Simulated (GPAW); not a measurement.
The Cl K edge of atom 3 in PdCl2 (P2_1/c), with 2 Pd at 2.32 Å (bent, 110°, site symmetry 1), was computed in 2 ways: full core hole (charged cell) and no core hole. Program and functional: GPAW, LDA, Gaussian full width 0.9 eV up to 4 eV, rising linearly to 3.5 eV at 25 eV; cells of 6 and 12 atoms (the run without a hole in the smaller).

Each run is counted from its own lowest empty level or Fermi level and scaled to a mean of 1 over its first 20 eV.

| E (eV) | run 1 | run 2 |
| --- | --- | --- |
| -2.0 | 0.00 | 0.00 |
| -1.5 | 0.00 | 0.00 |
| -1.0 | 0.01 | 0.00 |
| -0.5 | 0.18 | 0.07 |
| 0.0 | 1.22 | 0.76 |
| 0.5 | 2.05 | 2.72 |
| 1.0 | 1.01 | 2.76 |
| 1.5 | 0.30 | 1.01 |
| 2.0 | 0.06 | 0.17 |
| 2.5 | 0.00 | 0.01 |
| 3.0 | 0.00 | 0.00 |
| 3.5 | 0.01 | 0.01 |
| 4.0 | 0.08 | 0.08 |
| 4.5 | 0.41 | 0.38 |
| 5.0 | 1.03 | 0.91 |
| 5.5 | 1.69 | 1.42 |
| 6.0 | 1.71 | 1.57 |
| 6.5 | 1.15 | 1.20 |
| 7.0 | 0.69 | 0.67 |
| 7.5 | 0.60 | 0.51 |
| 8.0 | 0.87 | 0.73 |
| 8.5 | 1.25 | 1.05 |
| 9.0 | 1.53 | 1.32 |
| 9.5 | 1.67 | 1.47 |
| 10.0 | 1.68 | 1.49 |
| 10.5 | 1.57 | 1.40 |
| 11.0 | 1.42 | 1.30 |
| 11.5 | 1.27 | 1.27 |
| 12.0 | 1.14 | 1.24 |
| 12.5 | 1.01 | 1.17 |
| 13.0 | 0.90 | 1.07 |
| 13.5 | 0.83 | 0.95 |
| 14.0 | 0.82 | 0.83 |
| 14.5 | 0.85 | 0.75 |
| 15.0 | 0.88 | 0.72 |
| 15.5 | 0.91 | 0.74 |
| 16.0 | 0.94 | 0.78 |
| 16.5 | 0.99 | 0.84 |
| 17.0 | 1.07 | 0.90 |
| 17.5 | 1.15 | 0.97 |
| 18.0 | 1.23 | 1.04 |
| 18.5 | 1.28 | 1.12 |
| 19.0 | 1.31 | 1.17 |
| 19.5 | 1.30 | 1.18 |
| 20.0 | 1.26 | 1.15 |
| 20.5 | 1.21 | 1.09 |
| 21.0 | 1.15 | 1.03 |
| 21.5 | 1.11 | 0.98 |
| 22.0 | 1.08 | 0.95 |
| 22.5 | 1.08 | 0.93 |
| 23.0 | 1.09 | 0.93 |
| 23.5 | 1.11 | 0.94 |
| 24.0 | 1.13 | 0.95 |
| 24.5 | 1.14 | 0.97 |
| 25.0 | 1.13 | 0.97 |
| 25.5 | 1.12 | 0.98 |
| 26.0 | 1.10 | 0.97 |
| 26.5 | 1.08 | 0.96 |
| 27.0 | 1.06 | 0.95 |
| 27.5 | 1.06 | 0.94 |
| 28.0 | 1.06 | 0.93 |
| 28.5 | 1.07 | 0.92 |
| 29.0 | 1.08 | 0.91 |
| 29.5 | 1.09 | 0.91 |
| 30.0 | 1.10 | 0.90 |
| 30.5 | 1.11 | 0.91 |
| 31.0 | 1.13 | 0.92 |
| 31.5 | 1.15 | 0.93 |
| 32.0 | 1.17 | 0.94 |

Q: Which run is which?

Run 1: full core hole (charged cell) (area from −2 to 6 eV 4.5, main maxima 0.4 eV (2.06), 5.8 eV (1.81), 9.8 eV (1.69) and 19.1 eV (1.31)). Run 2: no core hole (area from −2 to 6 eV 5.5, main maxima 0.8 eV (3.17), 5.9 eV (1.58), 9.8 eV (1.50) and 19.4 eV (1.18)). With each curve scaled to its own mean, the area from −2 to 6 eV with the hole is 4.5 against 5.5, and the centre of weight from −1 to 20 eV moves by +0.8 eV (first and strongest maxima below 20 eV: 0.8 eV (3.17), 5.9 eV (1.58) and 9.8 eV (1.50) without the hole, 0.4 eV (2.06), 5.8 eV (1.81) and 9.8 eV (1.69) with it): the weight at the onset falls, probably as the absorber's own filled states drop away from the neighbours' empty ones and mix less with them.

Wall times of the underlying runs (GPAW, LDA, PdCl2, cutoff 430 eV), all on 2 MPI ranks of Arm Neoverse N1, shared host:

| run | atoms | k-mesh | spectrum's k-mesh | empty bands | core hole | wall time |
| --- | --- | --- | --- | --- | --- | --- |
| SCF | 6 | 5×6×4 | – | – | – | 2.1 min |
| core-level spectrum | 6 | 5×6×4 | 3×4×3 | 95 | – | 4 min |
| core-level spectrum | 12 | 2×2×2 | 3×3×3 | 187 | FCH | 13 min |

[Hosts, paths, dates, database ids (printed as entryN), source tags and the programs' standing remarks are cut or masked in the printed files.]

[Lists of maxima count a maximum above −3 eV only where it reaches 4 % of the highest in the window and stands out from its surroundings by 2 % of it (1.5 % where it reaches 55 %); shoulders and weaker maxima are passed over, and of the rest the first, up to two pre-edge ones and the few strongest are named.]
